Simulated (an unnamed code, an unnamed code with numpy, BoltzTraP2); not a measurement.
# Strain and the band edges of NaCl, part 2 of 2

What does a small strain do to the gap and valleys of NaCl? The cell was relaxed beforehand at this level; its volume lies 4.6 % under that of the starting entry.

unnamed code; DFT PBEsol, scalar-relativistic, plane waves, PAW.

So far. Step 7 (Strained cell: along z, -0.5 %): The run ends at a pressure of 0.15 GPa. Step 8 (Strained cell: shear along [111], +0.5 %): The run ends at a pressure of 0.01 GPa.

## (9) Strained cell: shear along [111], -0.5 %

The opposite sign, so that central differences cancel the even orders.

The cell differs from the one that the last finished run ended in (α 89.4 → 90.6°, β 89.4 → 90.6°, γ 89.4 → 90.6°).

The input, input.yaml:

```yaml
crystal:
  lattice:
    - [3.4471502297, -0.0172357511, -0.0172357511]
    - [-0.0172357511, 3.4471502297, -0.0172357511]
    - [-0.0172357511, -0.0172357511, 3.4471502297]
  atoms:
    - { symbol: Na, position: [0.0, 0.0, 0.0] }
    - { symbol: Cl, position: [0.5, 0.5, 0.5] }
kpoints:
  mp_grid: { grid: [6, 6, 6] }
hamiltonian:
  xc: pbesol
scf:
  occupations: { method: gaussian, width: 0.01 }
  n_extra_bands: 6
output:
  forces: true
  stress: true
  eigenvalues: true
  eigenstates:
    kpoints: [[0.0, 0.0, 0.0], [0.0, 0.5, 0.5], [0.5, 0.0, 0.5], [0.5, 0.5, 0.0]]
  write_potential: true
  volumetric_format: npy
```

On the command line:

```console
$ dft run input.yaml --threads 2 --pin off --max-ram 5120MiB --backend cpu --events-out ev --progress --plain --runs-dir out
```

Numbers of over 12 decimals in the logs are rounded to 6 here.

Log:

```text
[...]
Crystal: 2 atoms, lattice volume = 40.959 Å³
Basis set: ecut = 420 eV, 787 PW (Γ), exchange–correlation on 48×48×48 points (8 copies of the dense FFT grid, shifted against one another)
Bands: 14, of which v1, the nominal top of the filled ones, is band 8 counted from 1 (7 counted from 0)
Symmetry: 12 space group operations
[...]
k-points: 32 of 216
[...]
k-point 0: bands = [... 4 lower, -10.8220, 2.1485, 2.1927, 2.1927, 6.7139, 11.0058, 11.0058, 18.2848, ... 2 higher]
  k-point 1: bands = [... 4 lower, -10.7253, 1.3056, 2.2242, 2.2542, 7.4688, 11.3137, 11.6390, 16.5192, ... 2 higher]
  k-point 2: bands = [... 4 lower, -10.5193, 0.0300, 2.3505, 2.3827, 8.7390, 12.0719, 12.1712, 14.9979, ... 2 higher]
  k-point 31: bands = [... 4 lower, -9.7942, 0.6799, 0.6799, 0.7062, 9.5969, 9.5969, 9.7376, 14.7757, ... 2 higher]
[key lines of the parts left out:]
SCF converged after 7 iterations
Free energy (F): -2540.016878 eV
Fermi energy:    4.715950 eV
P = ⅓ Tr σ = 0.0081 GPa (0.081 kbar)
```

Elapsed: 0.68 s, on 2 threads of Arm Neoverse V2, shared host; peak memory 0.27 GiB; 1.2 s of CPU time.

From the run's Fermi level; bands 1 to 8 are filled. Levels at the listed points:

```
 k1   k2   k3  band 6 (eV)  band 7 (eV)  band 8 (eV)  band 9 (eV)  band 10 (eV)  band 11 (eV)
  0    0    0       -2.567       -2.523       -2.523        1.998          6.29          6.29
  0  0.5  0.5        -4.49       -4.462       -1.998        3.394         7.755         9.127
0.5    0  0.5        -4.49       -4.462       -1.998        3.394         7.755         9.127
0.5  0.5    0        -4.49       -4.462       -1.998        3.394         7.755         9.127
```

The run ends at a pressure of 0.01 GPa.

## (10) Deformation potentials

Levels of different cells share no zero. Differences between bands need none; single edges are taken against the potential at the nuclei and a deep semicore band.

This step: DFT PBEsol, scalar-relativistic, plane waves, PAW (unnamed code with numpy post-processing).

This step gave:

| Property | Result |
| --- | --- |
| bulk modulus | 28.7 GPa |
| conduction volume potential | -2.671 eV, from the deepest semicore band |
| valence volume potential | 0.728 eV, from the deepest semicore band |
| C11 | 82 GPa |
| C12 | 2 GPa |
| C44 | -0.9 GPa |
| effective acoustic potentials | 2.67 eV, electrons, as the scattering model takes them: the volume part, with a shear part where a uniaxial potential or b and d were obtained; below cubic symmetry the r.m.s. over the strain directions that were run, each counted once |
| volume deformation potential of the gap | -3.399 eV, dE_gap/dlnV |
| pressure coefficient of the gap | 118.4 meV/GPa |

Central differences at +-0.005; hydro per unit volume strain; trig: xy = yz = xz; mean over a degenerate set; potential at the nuclei: smooth potential under a Gaussian of 0.2 Å, mean over atoms; neither reference gives absolute potentials. Deformation, by row:

```
strain        band  point  kx (Å⁻¹)  ky (Å⁻¹)  kz (Å⁻¹)  dE/d(strain), from the electrostatic potential at the nuclei (eV)  the same from the deepest semicore band (eV)  lowest branch less the mean (eV)  highest branch less the mean (eV)
 hydro  conduction      Γ         0         0         0                                                             -3.753                                        -2.671                                 -                                  -
 hydro     valence      M         0    -0.911    -0.911                                                             -0.354                                         0.728                                 -                                  -
    zz  conduction      Γ         0         0         0                                                             -3.744                                        -2.643                                 -                                  -
    zz     valence      M         0    -0.911    -0.911                                                              1.747                                         2.848                                 -                                  -
    zz     valence      M    -0.911    -0.911         0                                                             -4.501                                          -3.4                                 -                                  -
  trig  conduction      Γ         0         0         0                                                             -0.003                                        -0.008                                 -                                  -
  trig     valence      M         0    -0.911    -0.911                                                              -0.01                                        -0.015                                 -                                  -
```

One per cent more volume, by uniform scaling, moves the gap of 3.99 eV by -34 meV.

## (11) Results

| Item | Value |
| --- | --- |
| bulk modulus | 28.7 GPa |
| conduction volume potential | -2.671 eV, from the deepest semicore band |
| valence volume potential | 0.728 eV, from the deepest semicore band |
| C11 | 82 GPa |
| C12 | 2 GPa |
| C44 | -0.9 GPa |
| effective acoustic potentials | 2.67 eV, electrons, as the scattering model takes them: the volume part, with a shear part where a uniaxial potential or b and d were obtained; below cubic symmetry the r.m.s. over the strain directions that were run, each counted once |
| volume deformation potential of the gap | -3.399 eV, dE_gap/dlnV |
| pressure coefficient of the gap | 118.4 meV/GPa |

**Reading.** The gap changes by -3.40 eV per unit of uniform volume strain, and by 118 meV per GPa of hydrostatic pressure. Uniform shrinking of the cell opens the gap. Differences between bands need no reference. Shifts of a single edge depend on the reference, and neither one used here is absolute. An elastic constant combination is negative: this structure is mechanically unstable.

[Launcher and loader lines and one remark on files are left out of these logs.]

[Logs are printed without paths, hosts, clocks, repeated set-up lines and the standing remarks that a program may print on its own settings, such as how far it seeks lower states.]

[Hosts, paths, dates, database ids (printed as entryN), source tags and the programs' standing remarks are cut or masked in the printed files.]
